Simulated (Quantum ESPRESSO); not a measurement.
# TePb (Fm-3m): modes at Γ and the response to a field, part 3 of 3

Which modes does TePb (Fm-3m) have at the zone centre?

Quantum ESPRESSO 7.5; DFT LDA, scalar-relativistic, plane waves, PseudoDojo norm-conserving pseudopotentials.

So far. Step 6 (Zone-centre analysis): The rule moves no optical mode by more than 0.1 cm⁻¹. Step 7 (The LO-TO splitting (1 0 0)): The field moves one mode, from 45 to 108 cm⁻¹; the others stay.

## Step 10: Self-consistent run for the response, volume × 0.97

scf.in

```
&CONTROL
  calculation = 'scf'
  prefix      = 'x'
  outdir      = './tmp'
  pseudo_dir  = './pseudo'
  tprnfor     = .true.
  tstress     = .true.
/
&SYSTEM
  ibrav       = 2
  celldm(1)   = 11.9354851
  nat         = 2
  ntyp        = 2
  ecutwfc     = 90.0
  occupations = 'fixed'
  nbnd        = 17
/
&ELECTRONS
  conv_thr         = 1.0d-12
  mixing_beta      = 0.7
  electron_maxstep = 100
/
ATOMIC_SPECIES
 Te    127.6000  Te.upf
 Pb    207.2000  Pb.upf
ATOMIC_POSITIONS crystal
 Te     0.500000000   0.500000000   0.500000000
 Pb     0.000000000   0.000000000   0.000000000
K_POINTS automatic
 8 8 8 0 0 0
```

Run with:

```
$ OMP_NUM_THREADS=1 mpirun -n 4 pw.x -nk 4 -in scf.in > scf.out
```

Output:

```text
[banners, grids, parts of the stress and lines that vanish by symmetry left out]
[banner, memory and clock lines left out]
Program PWSCF v.7.5

[...]
kinetic-energy cutoff     =      90.0000  Ry
     charge density cutoff     =     360.0000  Ry
     scf convergence threshold =      1.0E-12
[...]
Exchange-correlation= SLA  PW   NOGX NOGC
                           (   1   4   0   0   0   0   0)
[...]
48 Sym. Ops., with inversion, found
[...]
number of k points=    29
[...]
End of self-consistent calculation
[...]
highest occupied, lowest unoccupied level (ev):     9.8533   10.3581
!    total energy              =    -349.83972094 Ry
[...]
convergence has been achieved in  12 iterations
[...]
atom    1 type  1   force =    -0.00000000   -0.00000000   -0.00000000
     atom    2 type  2   force =     0.00000000    0.00000000    0.00000000
     Total force =     0.000000     Total SCF correction =     0.000000
[...]
total   stress  (Ry/bohr**3)                   (kbar)     P=       16.05
[...]
XML data file, charge density, pseudopotentials, collected wavefunctions
```

Elapsed: 47 s, on 4 MPI ranks of Arm Neoverse N1, shared host.

Numbers from this step:

```
volume per atom   : 31.49 Å³
pressure          : 1.605 GPa
gap on the k-mesh : 0.5048 eV
```

## Step 11: Linear response at Γ, volume × 0.97

It starts from a fresh copy of the ground state of step 10.

ph.in

```
phonons
&INPUTPH
  prefix = 'x'
  outdir = './tmp'
  fildyn = 's.dyn'
  tr2_ph = 1.0d-18
  epsil  = .true.
/
0.000000000000 0.000000000000 0.000000000000
```

Run with:

```
$ OMP_NUM_THREADS=1 mpirun -n 4 ph.x -nk 4 -in ph.in > ph.out
```

Output:

```text
[banners, grids, parts of the stress and lines that vanish by symmetry left out]
[banner, memory and clock lines left out]
Program PHONON v.7.5

     ./tmp/x.save/

     IMPORTANT: XC functional enforced from input :
     Exchange-correlation= PW
                           (   1   4   0   0   0   0   0)
     Any further DFT definition will be discarded
     Please, verify this is what you really want

     G-vector sticks info

     Reading collected, re-writing distributed wavefunctions in ./tmp/

     Number and degeneracy of irreps per q-point
       N         xq(1)         xq(2)         xq(3)   N irreps
       1   0.000000000   0.000000000   0.000000000       2
        3   3

     Calculation of q =    0.0000000   0.0000000   0.0000000

     phonons

     bravais-lattice index     =            2
     lattice parameter (alat)  =      11.9355  a.u.
     unit-cell volume          =     425.0698 (a.u.)^3
     number of atoms/cell      =            2
     number of atomic types    =            2
     kinetic-energy cut-off    =      90.0000  Ry
     charge density cut-off    =     360.0000  Ry
     convergence threshold     =      1.0E-18
     beta                      =       0.7000
     number of iterations used =            4
     Exchange-correlation= PW
                           (   1   4   0   0   0   0   0)

     celldm(1)=   11.93549  celldm(2)=    0.00000  celldm(3)=    0.00000
     celldm(4)=    0.00000  celldm(5)=    0.00000  celldm(6)=    0.00000

     crystal axes: (cart. coord. in units of alat)
               a(1) = ( -0.5000  0.0000  0.5000 )
               a(2) = (  0.0000  0.5000  0.5000 )
               a(3) = ( -0.5000  0.5000  0.0000 )

     reciprocal axes: (cart. coord. in units 2 pi/alat)
               b(1) = ( -1.0000 -1.0000  1.0000 )
               b(2) = (  1.0000  1.0000  1.0000 )
               b(3) = ( -1.0000  1.0000 -1.0000 )

     Atoms inside the unit cell:

     Cartesian axes

     site n.  atom      mass           positions (alat units)
        1  Te    127.6000   tau(    1) = (   -0.50000    0.50000    0.50000  )
        2  Pb    207.2000   tau(    2) = (    0.00000    0.00000    0.00000  )

     Computing dynamical matrix for
                    q = (   0.0000000   0.0000000   0.0000000 )

     49 Sym.Ops. (with q -> -q+G )

     G cutoff = 1299.0412  (  49061 G-vectors)     FFT grid: ( 54, 54, 54)
     number of k points=    29
                       cart. coord. in units 2pi/alat
        k(    1) = (   0.0000000   0.0000000   0.0000000), wk =   0.0039062
        k(    2) = (  -0.1250000   0.1250000  -0.1250000), wk =   0.0312500
        k(    3) = (  -0.2500000   0.2500000  -0.2500000), wk =   0.0312500
        [... further k-points left out ...]

     PseudoPot. # 1 for Te read from file:
     ./pseudo/Te.upf
     Pseudo is Norm-conserving + core correction, Zval = 16.0

     PseudoPot. # 2 for Pb read from file:
     ./pseudo/Pb.upf
     Pseudo is Norm-conserving + core correction, Zval = 14.0

     Mode symmetry, O_h (m-3m)  point group:

     Electric field:
     Dielectric constant
     Born effective charges as d Force / d E

     Atomic displacements:
     There are    2 irreducible representations

     Representation     1      3 modes -  To be done

     Representation     2      3 modes -  To be done

     Alpha used in Ewald sum =   2.8000

     Electric Fields Calculation

      iter #   1   av.it.:   7.3
      thresh= 1.000E-02 alpha_mix =  0.700 |ddv_scf|^2 =  1.331E-07
```

Elapsed: 1.9 min, on 4 MPI ranks.

The run was cut off at its time limit.

## Step 12: Self-consistent run for the response, volume × 1.03

Changes to scf.in since step 10:

```diff
@@ -10,3 +10,3 @@
   ibrav       = 2
-  celldm(1)   = 11.9354851
+  celldm(1)   = 12.17667099
   nat         = 2
```

Run with:

```
$ OMP_NUM_THREADS=1 mpirun -n 4 pw.x -nk 4 -in scf.in > scf.out
```

Output:

```text
[banners, grids, parts of the stress and lines that vanish by symmetry left out]
[banner, memory and clock lines left out]
Program PWSCF v.7.5

[...]
kinetic-energy cutoff     =      90.0000  Ry
     charge density cutoff     =     360.0000  Ry
     scf convergence threshold =      1.0E-12
[...]
Exchange-correlation= SLA  PW   NOGX NOGC
                           (   1   4   0   0   0   0   0)
[...]
48 Sym. Ops., with inversion, found
[...]
number of k points=    29
[...]
End of self-consistent calculation
[...]
highest occupied, lowest unoccupied level (ev):     8.8164    9.4549
!    total energy              =    -349.83981323 Ry
[...]
convergence has been achieved in  13 iterations
[...]
atom    1 type  1   force =     0.00000000    0.00000000    0.00000000
     atom    2 type  2   force =     0.00000000    0.00000000    0.00000000
     Total force =     0.000000     Total SCF correction =     0.000000
[...]
total   stress  (Ry/bohr**3)                   (kbar)     P=      -13.48
[...]
XML data file, charge density, pseudopotentials, collected wavefunctions
```

Elapsed: 50 s, on 4 MPI ranks; 3.3 min of CPU time.

Read from the output:

| Property | Result |
| --- | --- |
| volume per atom | 33.44 Å³ |
| pressure | -1.348 GPa |
| gap on the k-mesh | 0.6385 eV |

## Step 13: Zone-centre response, volume × 1.03

It starts from a fresh copy of the ground state of step 12.

ph.in is that of step 11.

Run with:

```
$ OMP_NUM_THREADS=1 mpirun -n 4 ph.x -nk 4 -in ph.in > ph.out
```

Output:

```text
[banners, grids, parts of the stress and lines that vanish by symmetry left out]
[banner, memory and clock lines left out]
Program PHONON v.7.5

     ./tmp/x.save/

     IMPORTANT: XC functional enforced from input :
     Exchange-correlation= PW
                           (   1   4   0   0   0   0   0)
     Any further DFT definition will be discarded
     Please, verify this is what you really want

     G-vector sticks info

     Reading collected, re-writing distributed wavefunctions in ./tmp/

     Number and degeneracy of irreps per q-point
       N         xq(1)         xq(2)         xq(3)   N irreps
       1   0.000000000   0.000000000   0.000000000       2
        3   3

     Calculation of q =    0.0000000   0.0000000   0.0000000

     phonons

     bravais-lattice index     =            2
     lattice parameter (alat)  =      12.1767  a.u.
     unit-cell volume          =     451.3628 (a.u.)^3
     number of atoms/cell      =            2
     number of atomic types    =            2
     kinetic-energy cut-off    =      90.0000  Ry
     charge density cut-off    =     360.0000  Ry
     convergence threshold     =      1.0E-18
     beta                      =       0.7000
     number of iterations used =            4
     Exchange-correlation= PW
                           (   1   4   0   0   0   0   0)

     celldm(1)=   12.17667  celldm(2)=    0.00000  celldm(3)=    0.00000
     celldm(4)=    0.00000  celldm(5)=    0.00000  celldm(6)=    0.00000

     crystal axes: (cart. coord. in units of alat)
               a(1) = ( -0.5000  0.0000  0.5000 )
               a(2) = (  0.0000  0.5000  0.5000 )
               a(3) = ( -0.5000  0.5000  0.0000 )

     reciprocal axes: (cart. coord. in units 2 pi/alat)
               b(1) = ( -1.0000 -1.0000  1.0000 )
               b(2) = (  1.0000  1.0000  1.0000 )
               b(3) = ( -1.0000  1.0000 -1.0000 )

     Atoms inside the unit cell:

     Cartesian axes

     site n.  atom      mass           positions (alat units)
        1  Te    127.6000   tau(    1) = (   -0.50000    0.50000    0.50000  )
        2  Pb    207.2000   tau(    2) = (    0.00000    0.00000    0.00000  )

     Computing dynamical matrix for
                    q = (   0.0000000   0.0000000   0.0000000 )

     49 Sym.Ops. (with q -> -q+G )

     G cutoff = 1352.0723  (  51913 G-vectors)     FFT grid: ( 54, 54, 54)
     number of k points=    29
                       cart. coord. in units 2pi/alat
        k(    1) = (   0.0000000   0.0000000   0.0000000), wk =   0.0039062
        k(    2) = (  -0.1250000   0.1250000  -0.1250000), wk =   0.0312500
        k(    3) = (  -0.2500000   0.2500000  -0.2500000), wk =   0.0312500
        [... further k-points left out ...]

     PseudoPot. # 1 for Te read from file:
     ./pseudo/Te.upf
     Pseudo is Norm-conserving + core correction, Zval = 16.0

     PseudoPot. # 2 for Pb read from file:
     ./pseudo/Pb.upf
     Pseudo is Norm-conserving + core correction, Zval = 14.0

     Mode symmetry, O_h (m-3m)  point group:

     Electric field:
     Dielectric constant
     Born effective charges as d Force / d E

     Atomic displacements:
     There are    2 irreducible representations

     Representation     1      3 modes -  To be done

     Representation     2      3 modes -  To be done

     Alpha used in Ewald sum =   2.8000

     Electric Fields Calculation

      iter #   1   av.it.:   7.3
      thresh= 1.000E-02 alpha_mix =  0.700 |ddv_scf|^2 =  1.207E-07
```

Elapsed: 1.8 min, on 4 MPI ranks.

The run was cut off at its time limit.

## Step 14: Ground state, volume × 1.06

Changes to scf.in since step 12:

```diff
@@ -10,3 +10,3 @@
   ibrav       = 2
-  celldm(1)   = 12.17667099
+  celldm(1)   = 12.29376155
   nat         = 2
```

Run with:

```
$ OMP_NUM_THREADS=1 mpirun -n 4 pw.x -nk 4 -in scf.in > scf.out
```

Output:

```text
[banners, grids, parts of the stress and lines that vanish by symmetry left out]
[banner, memory and clock lines left out]
Program PWSCF v.7.5

[...]
kinetic-energy cutoff     =      90.0000  Ry
     charge density cutoff     =     360.0000  Ry
     scf convergence threshold =      1.0E-12
[...]
Exchange-correlation= SLA  PW   NOGX NOGC
                           (   1   4   0   0   0   0   0)
[...]
48 Sym. Ops., with inversion, found
[...]
number of k points=    29
[...]
iteration # 10     ecut=    90.00 Ry     beta= 0.70
     Davidson diagonalization with overlap

[key lines of the parts left out:]
total energy              =    -349.83808673 Ry
```

Run time: 39 s. Hardware: 4 MPI ranks.

The estimated accuracy by cycle runs 4e-01, 2e-01, 2e-03, ..., 1e-07, 7e-09, 3e-09 eV.

The run was cut off at its time limit.

## Step 15: What came out

| Item | Value |
| --- | --- |
| space group after relaxation | Fm-3m |
| volume per atom | 32.5 Å³ |
| gap on the k-mesh | 0.576 eV |
| highest optical zone-centre mode (no LO-TO term) | 44.8 cm⁻¹ |
| highest mode moved by the LO-TO term (probably not converged in the k mesh) | 107.6 cm⁻¹ |
| mean high-frequency dielectric constant (probably not converged in the k mesh) | 34.6 |
| largest Born charge in size (third of the trace) (probably not converged in the k mesh) | 5.90 e |
| mean static dielectric constant (probably not converged in the k mesh) | 199.4 |
| imaginary optical modes at the zone centre (no q mesh in this session) | none |

What this shows: At the LDA level the optical modes of TePb (Fm-3m) at the zone centre (no LO-TO term) lie at 45 cm⁻¹. Along the directions run, the highest mode that the macroscopic field moves lies at 108 cm⁻¹. Lattice motion raises the mean dielectric constant from 34.58 to 199.4. The Born charges miss their sum rule by 0.055 e, a sign that the k mesh or the cutoff is short for the field response. ε∞, the Born charges and what follows from them are probably not converged in the k mesh. The Lyddane-Sachs-Teller relation holds: (ωLO/ωTO)² is 5.77 and ε₀/ε∞ is 5.77. These are harmonic frequencies at zero temperature: anharmonic shifts and linewidths and thermal expansion are left out. Spin-orbit coupling is left out, which can matter for the heavy elements here.

Calculation against experiment:

| quantity | measured | LDA PseudoDojo norm-conserving, Quantum ESPRESSO |
| --- | --- | --- |
| lattice constant a (Å) | 6.4397 | 6.380 (-0.9 %) |
| infrared mode, TO at Gamma (cm⁻¹) | 18 | 45 (+148.9 %) |

Measured values from arxiv:1709.02863 (2017) and arxiv:0808.3152 (2008).

How well it matches: The lattice constant a is off by -0.9 %: fair agreement. The infrared mode is off by +148.9 %: a clear miss. The grades are ours: good and fair within 0.7 and 1.5 % for the lattice constant a and 3 and 7 % for the infrared mode. Zero-point motion and thermal expansion (measured at up to 125 K) are not in the computed lattice constants and infrared mode. Limits of convergence are named above.

[Host names and launcher messages were left out of these logs when they were recorded.]

[Logs are printed without paths, hosts, clocks, repeated set-up lines and the standing remarks that a program may print on its own settings, such as how far it seeks lower states.]

[Hosts, paths, dates, database ids (printed as entryN), source tags and the programs' standing remarks are cut or masked in the printed files.]
